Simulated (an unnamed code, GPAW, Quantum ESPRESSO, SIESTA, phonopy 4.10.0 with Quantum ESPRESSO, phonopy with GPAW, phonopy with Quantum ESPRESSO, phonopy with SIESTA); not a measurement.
# YS (Fm-3m): frozen phonons in the unit cell

Wanted: relaxed cell and Γ modes of YS (Fm-3m), from more than one program.

Method: DFT LDA, plane waves, GBRV ultrasoft pseudopotentials (first level), in Quantum ESPRESSO 7.5.

### Step 1. The starting structure

The structure is cubic, space group Fm-3m (No. 225). Conventional cell: a = 5.487 Å, b = 5.487 Å, c = 5.487 Å, α = 90.00°, β = 90.00°, γ = 90.00°. Nearest to Y lie 6 S at 2.74 Å. Nearest to S lie 6 Y at 2.74 Å. Farther neighbours and most contacts between anions are not listed.

Structure file:

```
Y S
1.0
     0.00000    2.74365    2.74365
     2.74365    0.00000    2.74365
     2.74365    2.74365    0.00000
Y S
1 1
Direct
  0.50000 0.50000 0.50000
  0.00000 0.00000 0.00000
```

### Step 2. A probe with smearing

A cheap run with smearing and empty bands tells whether the crystal has a gap, which sets the smearing width and the k meshes later on.

This step: DFT LDA, scalar-relativistic, plane waves, PAW; PAW set soft_1 (unnamed code).

Input file input.yaml:

```yaml
crystal:
  lattice:
    - [0.0, 2.74365, 2.74365]
    - [2.74365, 0.0, 2.74365]
    - [2.74365, 2.74365, 0.0]
  atoms:
    - { symbol: "Y", position: [0.5, 0.5, 0.5] }
    - { symbol: S, position: [0.0, 0.0, 0.0] }
kpoints:
  mp_grid: { grid: [6, 6, 6] }
hamiltonian:
  xc: lda
  pseudopotentials: { kind: paw, paw: { folder: soft_1 }, xc_functional: pbe }
scf:
  occupations: { method: gaussian, width: 0.1 }
output:
  forces: true
  stress: true
  eigenvalues: true
```

On the command line:

```
$ dft run input.yaml --threads 4 --pin off --max-ram 9216MiB --backend cpu --events-out ev --progress --plain --runs-dir out
```

Numbers of over 12 decimals in the logs are rounded to 6 here.

The log of the run:

```text
Engine: dft, aarch64-unknown-linux-gnu
Pseudopotentials: kind: paw
Pseudopotential: Y, paw, valence charge 11, recommended cutoff 420 eV (normal), soft_1/Y.paw
Pseudopotential: S, paw, valence charge 6, recommended cutoff 420 eV (normal), soft_1/S.paw
Functional definition: SPW92
  exchange = slater_x
  correlation = pw_c
Crystal: 2 atoms, lattice volume = 41.306 Å³
Basis set: ecut = 420 eV, 869 PW (Γ)
Bands: 13, of which v1, the nominal top of the filled ones, is band 9 counted from 1 (8 counted from 0)
Symmetry: 48 space group operations
Space group: Fm-3m (ITA 225), of the structure as read, at distance tolerance 3.5e-5 Å
k-points: 16 of 216
Non-local potential: Y, projectors of the file, l = 0: 3, l = 1: 2, l = 2: 2, l = 3: 1
Non-local potential: S, projectors of the file, l = 0: 2, l = 1: 2, l = 2: 1
PAW form: soft (Blöchl's): semilocal exchange-correlation on the pseudo side does not see the compensation charge
[...]
E_ewald      = -1133.208887
  E_core_change = 0.482783  (= ΣΔE_core)
  E_smearing   = -0.001701  (= −TS)
  E_closure    = -0.000000  (closes the sum)
  Σ components = -4619.542274   (vs F -4619.542274, Δ=0.00e0)
--- Forces (eV/Å), atoms counted from 1 ---
  atom   1  Y      0.00000000    -0.00000000     0.00000000
  atom   2  S      0.00000000    -0.00000000    -0.00000000
  max |Σ_I F_I| component: 3.13e-29 eV/Å
--- Stress (GPa, compression-positive) ---
       -3.967627      -0.000000       0.000000
        0.000000      -3.967627       0.000000
        0.000000      -0.000000      -3.967627
  P = ⅓ Tr σ = -3.9676 GPa (-39.676 kbar)
--- Band table (eV; the first three rows and the last of 16) ---
  k-point 0: bands = [... 5 lower, 8.8437, 8.8437, 8.8437, 11.9811, 11.9811, 11.9811, 12.8205, 12.8205]
  k-point 1: bands = [... 5 lower, 7.5583, 8.1686, 8.1686, 12.2357, 12.5057, 12.5057, 14.0077, 14.0077]
  k-point 2: bands = [... 5 lower, 5.8327, 7.2992, 7.2992, 12.9523, 13.8159, 13.8159, 16.1629, 16.3979]
  k-point 15: bands = [... 5 lower, 6.8417, 7.0658, 7.3654, 11.5909, 14.4952, 14.7617, 15.7514, 16.0042]
[key lines of the parts left out:]
SCF converged after 7 iterations
Free energy (F): -4619.542274 eV
Fermi energy:    12.283039 eV
```

Run time: 0.41 s. Hardware: 4 threads of Arm Neoverse V1, shared host; peak memory 0.27 GiB; 1 s of CPU time.

Numbers from this step:

| Property | Result |
| --- | --- |
| pressure | -3.968 GPa |
| volume per atom | 20.65 Å³ |
| gap on the k-mesh | 0 eV |

No gap opens on this mesh, so smearing is kept; the start stands at -4.0 GPa.

### Step 3. The level's own cell, Quantum ESPRESSO LDA

A level has its own equilibrium cell, which is sought here; levels that aren't relaxed below take the first one's cell. Plane waves with GBRV ultrasoft potentials: the basis doesn't move with the atoms and converges with the cutoff.

This step: DFT LDA, plane waves, GBRV ultrasoft pseudopotentials (Quantum ESPRESSO 7.5).

Input file relax.py:

```python
import os
import numpy as np
from ase.io import read, write
from ase.calculators.espresso import Espresso, EspressoProfile
from ase.constraints import FixSymmetry
from ase.optimize import BFGS
from ase.filters import FrechetCellFilter

def calculator(label):
    return Espresso(profile=EspressoProfile(command='mpirun -n 4 pw.x -nk 4', pseudo_dir=os.path.abspath('pseudo')), directory=label,
                    pseudopotentials={'Y': 'Y.upf', 'S': 'S.upf'}, kpts=(14, 14, 14),
                    input_data=dict(ecutwfc=54.0, ecutrho=324.0, occupations='smearing', smearing='fd', degauss=0.00735, conv_thr=1e-10,
                                    mixing_beta=0.7, electron_maxstep=200, tprnfor=True, tstress=True))

atoms = read('POSCAR')
atoms.set_constraint(FixSymmetry(atoms, symprec=1e-3))
atoms.calc = calculator('relax')
opt = BFGS(FrechetCellFilter(atoms), trajectory='relax.traj')
if not opt.run(fmax=0.002, steps=80):
    raise RuntimeError('relaxation not converged')
print('cell', atoms.cell.cellpar().round(4), 'volume per atom', round(atoms.get_volume() / len(atoms), 4))
```

Input file POSCAR:

```
Y  S 
 1.0000000000000000
     0.0000000000000000    2.7436500000000001    2.7436500000000001
     2.7436500000000001    0.0000000000000000    2.7436500000000001
     2.7436500000000001    2.7436500000000001    0.0000000000000000
 Y   S  
   1   1
Direct
  0.5000000000000000  0.5000000000000000  0.5000000000000000
  0.0000000000000000  0.0000000000000000 -0.0000000000000000
```

On the command line:

```
$ python relax.py
```

The log of the run:

```text
[clock times left out]
Step          Energy          fmax
BFGS:    0    -1595.060378        0.501207
BFGS:    1    -1595.069565        0.365319
BFGS:    2    -1595.079473        0.017734
BFGS:    3    -1595.079503        0.000584
cell [ 3.8309  3.8309  3.8309 60.     60.     60.    ] volume per atom 19.8775
```

Relaxation path:

```tsv
step	energy less that of the first step (eV)	volume (Å³)
1	0.0000	41.31
2	-0.0092	40.87
3	-0.0191	39.70
4	-0.0191	39.76
```

```tsv
conventional cell, symmetrised	before	after	change
a (Å)	5.487	5.418	-1.3 %
b (Å)	5.487	5.418	-1.3 %
c (Å)	5.487	5.418	-1.3 %
volume (Å³/atom)	20.65	19.88	-3.8 %
```

Final coordinates:

```
Y S
1.0
     0.00000    2.70887    2.70887
     2.70887    0.00000    2.70887
     2.70887    2.70887    0.00000
Y S
1 1
Direct
  0.50000 0.50000 0.50000
  0.00000 0.00000 0.00000
```

Numbers from this step:

```
volume per atom : 19.88 Å³
```

The cutoff is raised for this step, since the stress converges more slowly than the forces and a low one would shrink the cell.

### Step 4. Displaced cells, Quantum ESPRESSO LDA (own cell)

At the zone centre all cells move alike, so single atoms of the unit cell are moved, by 0.02 Å along the few directions that symmetry leaves unlike.

Input file forces.py:

```python
import os
import numpy as np
from ase.io import read, write
from ase.calculators.espresso import Espresso, EspressoProfile
from glob import glob

def calculator(label):
    return Espresso(profile=EspressoProfile(command='mpirun -n 4 pw.x -nk 4', pseudo_dir=os.path.abspath('pseudo')), directory=label,
                    pseudopotentials={'Y': 'Y.upf', 'S': 'S.upf'}, kpts=(14, 14, 14),
                    input_data=dict(ecutwfc=40.0, ecutrho=240.0, occupations='smearing', smearing='fd', degauss=0.00735, conv_thr=1e-10,
                                    mixing_beta=0.7, electron_maxstep=200, tprnfor=True, tstress=False))

forces = []
for name in sorted(glob('POSCAR-*')):
    atoms = read(name, format='vasp')
    atoms.calc = calculator(name.replace('POSCAR', 'disp'))
    forces.append(atoms.get_forces())
    print(name, 'energy', round(atoms.get_potential_energy(), 6), 'eV  largest force', round(float(abs(forces[-1]).max()), 5), 'eV/A', flush=True)
np.save('forces.npy', np.array(forces))
```

Input file POSCAR:

```
Y  S 
 1.0000000000000000
     0.0000000000000000    2.7088661999999988    2.7088661999999988
     2.7088661999999983    0.0000000000000000    2.7088661999999992
     2.7088661999999983    2.7088661999999988    0.0000000000000000
 Y   S  
   1   1
Direct
  0.5000000000000000  0.5000000000000001  0.5000000000000000
  0.0000000000000000  0.0000000000000000  0.0000000000000000
```

Input file displace.py:

```python
import phonopy
from phonopy.interface.calculator import read_crystal_structure, write_supercells_with_displacements

cell, info = read_crystal_structure('POSCAR', interface_mode='vasp')
ph = phonopy.Phonopy(cell, supercell_matrix=[1, 1, 1], primitive_matrix='P')
ph.generate_displacements(distance=0.02)
write_supercells_with_displacements('vasp', ph.supercell, ph.supercells_with_displacements)
ph.save('phonopy_disp.yaml')
print(len(ph.supercells_with_displacements), 'displaced supercells of', len(ph.supercell), 'atoms')
```

On the command line:

```
$ python displace.py
$ python forces.py
```

The log of the run:

```text
POSCAR-001 energy -1595.073446 eV  largest force 0.11618 eV/A
POSCAR-002 energy -1595.073464 eV  largest force 0.11619 eV/A
```

The largest force component is 0.12 eV/Å. The forces are taken at 40 Ry, well under the cutoff of the relaxation, so they carry a larger basis error.

### Step 5. Force constants by phonopy, Quantum ESPRESSO LDA (own cell)

Forces over shifts give the constants, symmetry fills in the rest, and the drift of the forces is removed so that the acoustic modes vanish at Γ.

Input file phonons.py:

```python
import numpy as np
import phonopy

ph = phonopy.load('phonopy_disp.yaml', produce_fc=False, is_nac=False)
f = np.load('forces.npy')
ph.forces = f - f.mean(axis=1, keepdims=True)
ph.produce_force_constants()
ph.symmetrize_force_constants()
ph.run_qpoints([[0, 0, 0]])
print('THz', np.round(ph.qpoints.frequencies[0], 3))
ph.set_irreps([0, 0, 0], degeneracy_tolerance=0.05)
ph.show_irreps()
```

On the command line:

```
$ python phonons.py
```

The log of the run:

```text
THz [-0.     0.     0.     9.231  9.231  9.231]

-------------------------------
  Irreducible representations
-------------------------------
q-point: [0. 0. 0.]
Point group: m-3m
Point group at q-point: m-3m

Original rotation matrices:

     1         2         3         4         5         6
 --------  --------  --------  --------  --------  --------
  1  0  0  -1  0  0   1  1  1  -1 -1 -1   0  1  0   0 -1  0
  0  1  0   0 -1  0   0  0 -1   0  0  1   1  0  0  -1  0  0
  0  0  1   0  0 -1  -1  0  0   1  0  0  -1 -1 -1   1  1  1

     7         8         9        10        11        12
 --------  --------  --------  --------  --------  --------
  0  0 -1   0  0  1  -1 -1 -1   1  1  1   0 -1  0   0  1  0
  1  1  1  -1 -1 -1   0  0  1   0  0 -1  -1  0  0   1  0  0
  0 -1  0   0  1  0   0  1  0   0 -1  0   0  0 -1   0  0  1

    13        14        15        16        17        18
 --------  --------  --------  --------  --------  --------
  0  0  1   0  0 -1  -1  0  0   1  0  0   0  0  1   0  0 -1
 -1 -1 -1   1  1  1   0 -1  0   0  1  0   1  0  0  -1  0  0
  1  0  0  -1  0  0   1  1  1  -1 -1 -1   0  1  0   0 -1  0

    19        20        21        22        23        24
 --------  --------  --------  --------  --------  --------
 -1  0  0   1  0  0  -1 -1 -1   1  1  1   0 -1  0   0  1  0
  1  1  1  -1 -1 -1   0  1  0   0 -1  0   0  0 -1   0  0  1
  0  0 -1   0  0  1   1  0  0  -1  0  0   1  1  1  -1 -1 -1

    25        26        27        28        29        30
 --------  --------  --------  --------  --------  --------
  0  1  0   0 -1  0   0  0 -1   0  0  1   1  0  0  -1  0  0
 -1 -1 -1   1  1  1   0 -1  0   0  1  0   0  0  1   0  0 -1
  0  0  1   0  0 -1  -1  0  0   1  0  0  -1 -1 -1   1  1  1

    31        32        33        34        35        36
 --------  --------  --------  --------  --------  --------
  1  1  1  -1 -1 -1   0  1  0   0 -1  0   0  0 -1   0  0  1
[...]
37        38        39        40        41        42
 --------  --------  --------  --------  --------  --------
[...]
43        44        45        46        47        48
 --------  --------  --------  --------  --------  --------
[...]
Transformation matrix:

 0.000  0.500  0.500
 0.500  0.000  0.500
 0.500  0.500  0.000

Rotation matrices after transformation matrix:

     E         i        C4        S4       C4^2       sgh
 --------  --------  --------  --------  --------  --------
[...]
C4        S4       C4^2       sgh       C2        sgd
 --------  --------  --------  --------  --------  --------
[...]
C4^2       sgh       C2        sgd       C3        S6
 --------  --------  --------  --------  --------  --------
[...]
C2        sgd       C3        S6        C4        S4
 --------  --------  --------  --------  --------  --------
[...]
C3        S6        C2        sgd       C3        S6
 --------  --------  --------  --------  --------  --------
[...]
C4        S4        C3        S6        C4        S4
 --------  --------  --------  --------  --------  --------
[...]
0  1  0   0 -1  0   0  0  1   0  0 -1   0  0  1   0  0 -1
  1  0  0  -1  0  0   1  0  0  -1  0  0   0 -1  0   0  1  0

    C3        S6        C2        sgd       C3        S6
 --------  --------  --------  --------  --------  --------
  0 -1  0   0  1  0  -1  0  0   1  0  0   0 -1  0   0  1  0
  0  0  1   0  0 -1   0  0  1   0  0 -1   0  0 -1   0  0  1
 -1  0  0   1  0  0   0  1  0   0 -1  0   1  0  0  -1  0  0

    C2        sgd       C3        S6        C4        S4
 --------  --------  --------  --------  --------  --------
 -1  0  0   1  0  0   0  1  0   0 -1  0   1  0  0  -1  0  0
  0  0 -1   0  0  1   0  0 -1   0  0  1   0  0 -1   0  0  1
  0 -1  0   0  1  0  -1  0  0   1  0  0   0  1  0   0 -1  0

Character table:

  1 (   0.000): T1u
    ( 3,   0.0) ( 3, 180.0) ( 1,   0.0) ( 1, 180.0) ( 1, 180.0) ( 1,   0.0)
    ( 1,   0.0) ( 1, 180.0) ( 1, 180.0) ( 1,   0.0) ( 1, 180.0) ( 1,   0.0)
    ( 1, 180.0) ( 1,   0.0) ( 1, 180.0) ( 1,   0.0) ( 0,   0.0) ( 0,   0.0)
    ( 1, 180.0) ( 1,   0.0) ( 0,   0.0) ( 0,   0.0) ( 1,   0.0) ( 1, 180.0)
    ( 0,   0.0) ( 0,   0.0) ( 1, 180.0) ( 1,   0.0) ( 0,   0.0) ( 0,   0.0)
    ( 1,   0.0) ( 1, 180.0) ( 0,   0.0) ( 0,   0.0) ( 1,   0.0) ( 1, 180.0)
    ( 0,   0.0) ( 0,   0.0) ( 1, 180.0) ( 1,   0.0) ( 0,   0.0) ( 0,   0.0)
    ( 1, 180.0) ( 1,   0.0) ( 0,   0.0) ( 0,   0.0) ( 1,   0.0) ( 1, 180.0)

  4 (   9.231): T1u
    ( 3,   0.0) ( 3, 180.0) ( 1,   0.0) ( 1, 180.0) ( 1, 180.0) ( 1,   0.0)
    ( 1,   0.0) ( 1, 180.0) ( 1, 180.0) ( 1,   0.0) ( 1, 180.0) ( 1,   0.0)
    ( 1, 180.0) ( 1,   0.0) ( 1, 180.0) ( 1,   0.0) ( 0,   0.0) ( 0,   0.0)
    ( 1, 180.0) ( 1,   0.0) ( 0,   0.0) ( 0,   0.0) ( 1,   0.0) ( 1, 180.0)
    ( 0,   0.0) ( 0,   0.0) ( 1, 180.0) ( 1,   0.0) ( 0,   0.0) ( 0,   0.0)
    ( 1,   0.0) ( 1, 180.0) ( 0,   0.0) ( 0,   0.0) ( 1,   0.0) ( 1, 180.0)
    ( 0,   0.0) ( 0,   0.0) ( 1, 180.0) ( 1,   0.0) ( 0,   0.0) ( 0,   0.0)
    ( 1, 180.0) ( 1,   0.0) ( 0,   0.0) ( 0,   0.0) ( 1,   0.0) ( 1, 180.0)
```

Worked out from the results:

- highest optical zone-centre mode (no LO-TO term): 307.9 cm⁻¹
- lowest optical zone-centre mode: 307.9 cm⁻¹

No LO-TO term; unit eigenvectors of the mass-weighted matrix. The modes at Γ (shares of kinetic energy by element, %):

```tsv
mode	frequency (cm⁻¹)	symmetry	Y %	S %
1	0.0	T1u	73	27
2	0.0	T1u	73	27
3	0.0	T1u	73	27
4	307.9	T1u	27	73
5	307.9	T1u	27	73
6	307.9	T1u	27	73
```

Displacements in mode 4 (307.9 cm⁻¹), the largest set to 1:
```
Y1   0.00  0.01 -0.36
S2   0.00 -0.02  1.00
```

The lowest optical mode at Γ lies at 308 cm⁻¹.

### Step 6. Relaxing the cell, GPAW LDA

A level has its own equilibrium cell, which is sought here; levels that aren't relaxed below take the first one's cell. Plane waves don't move with the atoms and converge with the cutoff; the PAW setups add fixed atomic parts.

This step: DFT LDA, scalar-relativistic, plane waves, GPAW PAW setups (GPAW 26.7.0).

Input file relax.py:

```python
import os
import numpy as np
from ase.io import read, write
from gpaw import GPAW, PW, FermiDirac
from ase.constraints import FixSymmetry
from ase.optimize import BFGS
from ase.filters import FrechetCellFilter

def calculator(label):
    return GPAW(mode=PW(650), xc='LDA', kpts={'size': (14, 14, 14), 'gamma': True}, occupations=FermiDirac(0.1),
                convergence={'forces': 1e-4, 'density': 1e-7}, maxiter=200, txt=label + '.txt')

atoms = read('POSCAR')
atoms.set_constraint(FixSymmetry(atoms, symprec=1e-3))
atoms.calc = calculator('relax')
opt = BFGS(FrechetCellFilter(atoms), trajectory='relax.traj')
if not opt.run(fmax=0.002, steps=80):
    raise RuntimeError('relaxation not converged')
print('cell', atoms.cell.cellpar().round(4), 'volume per atom', round(atoms.get_volume() / len(atoms), 4))
```

POSCAR is that of step 4.

On the command line:

```
$ mpirun -n 4 gpaw python relax.py
```

The log of the run:

```text
[clock times left out]
Step          Energy          fmax
BFGS:    0      -14.382279        0.044310
BFGS:    1      -14.382338        0.031429
BFGS:    2      -14.382376        0.000124
cell [ 3.8267  3.8267  3.8267 60.     60.     60.    ] volume per atom 19.8127
cell [ 3.8267  3.8267  3.8267 60.     60.     60.    ] volume per atom 19.8127
cell [ 3.8267  3.8267  3.8267 60.     60.     60.    ] volume per atom 19.8127
cell [ 3.8267  3.8267  3.8267 60.     60.     60.    ] volume per atom 19.8127
```

The steps of the relaxation:

```tsv
step	energy less that of the first step (eV)	volume (Å³)
1	0.0000	39.76
2	-0.0001	39.72
3	-0.0001	39.63
```

```tsv
conventional cell, symmetrised	before	after	change
a (Å)	5.418	5.412	-0.1 %
b (Å)	5.418	5.412	-0.1 %
c (Å)	5.418	5.412	-0.1 %
volume (Å³/atom)	19.88	19.81	-0.3 %
```

Final coordinates:

```cif
data_structure
_symmetry_space_group_name_H-M 'P 1'
_symmetry_Int_Tables_number 1
_cell_length_a 3.8267
_cell_length_b 3.8267
_cell_length_c 3.8267
_cell_angle_alpha 60.000
_cell_angle_beta 60.000
_cell_angle_gamma 60.000
_cell_volume 39.63
loop_
_atom_site_label
_atom_site_type_symbol
_atom_site_fract_x
_atom_site_fract_y
_atom_site_fract_z
_atom_site_occupancy
Y1 Y 0.50000 0.50000 0.50000 1
S2 S 0.00000 0.00000 0.00000 1
```

Numbers from this step:

* volume per atom: 19.81 Å³

Its volume is 0.3 % below that of the first level. The cutoff is raised for this step, since the stress converges more slowly than the forces and a low one would shrink the cell.

### Step 7. Forces on displaced atoms, GPAW LDA (own cell)

Input file forces.py:

```python
import os
import numpy as np
from ase.io import read, write
from gpaw import GPAW, PW, FermiDirac
from glob import glob
from ase.parallel import parprint, world

def calculator(label):
    return GPAW(mode=PW(600), xc='LDA', kpts={'size': (14, 14, 14), 'gamma': True}, occupations=FermiDirac(0.1),
                convergence={'forces': 1e-4, 'density': 1e-7}, maxiter=200, txt=label + '.txt')

forces = []
for name in sorted(glob('POSCAR-*')):
    atoms = read(name, format='vasp')
    atoms.calc = calculator(name.replace('POSCAR', 'disp'))
    forces.append(atoms.get_forces())
    parprint(name, 'energy', round(atoms.get_potential_energy(), 6), 'eV  largest force', round(float(abs(forces[-1]).max()), 5), 'eV/A', flush=True)
if world.rank == 0:
    np.save('forces.npy', np.array(forces))
```

Input file POSCAR:

```
Y  S 
 1.0000000000000000
     0.0000000000000000    2.7059185000000006    2.7059184999999997
     2.7059185000000006    0.0000000000000000    2.7059185000000001
     2.7059185000000010    2.7059185000000006    0.0000000000000000
 Y   S  
   1   1
Direct
  0.5000000000000001  0.5000000000000001  0.4999999999999999
  0.0000000000000000  0.0000000000000000 -0.0000000000000000
```

displace.py is that of step 4.

On the command line:

```
$ python displace.py
$ mpirun -n 4 gpaw python forces.py
```

The log of the run:

```text
POSCAR-001 energy -14.364136 eV  largest force 0.11587 eV/A
POSCAR-002 energy -14.364136 eV  largest force 0.11587 eV/A
```

Numbers from this step:

```yaml
net_force_left_over_by_displaced_cell: 0, 0 eV/Å
```

The largest force component is 0.12 eV/Å.

(Part 1 of 2 ends here.)

[Host names and launcher messages were left out of these logs when they were recorded.]

[Logs are printed without paths, hosts, clocks, repeated set-up lines and the standing remarks that a program may print on its own settings, such as how far it seeks lower states.]

[Hosts, paths, dates, database ids (printed as entryN), source tags and the programs' standing remarks are cut or masked in the printed files.]
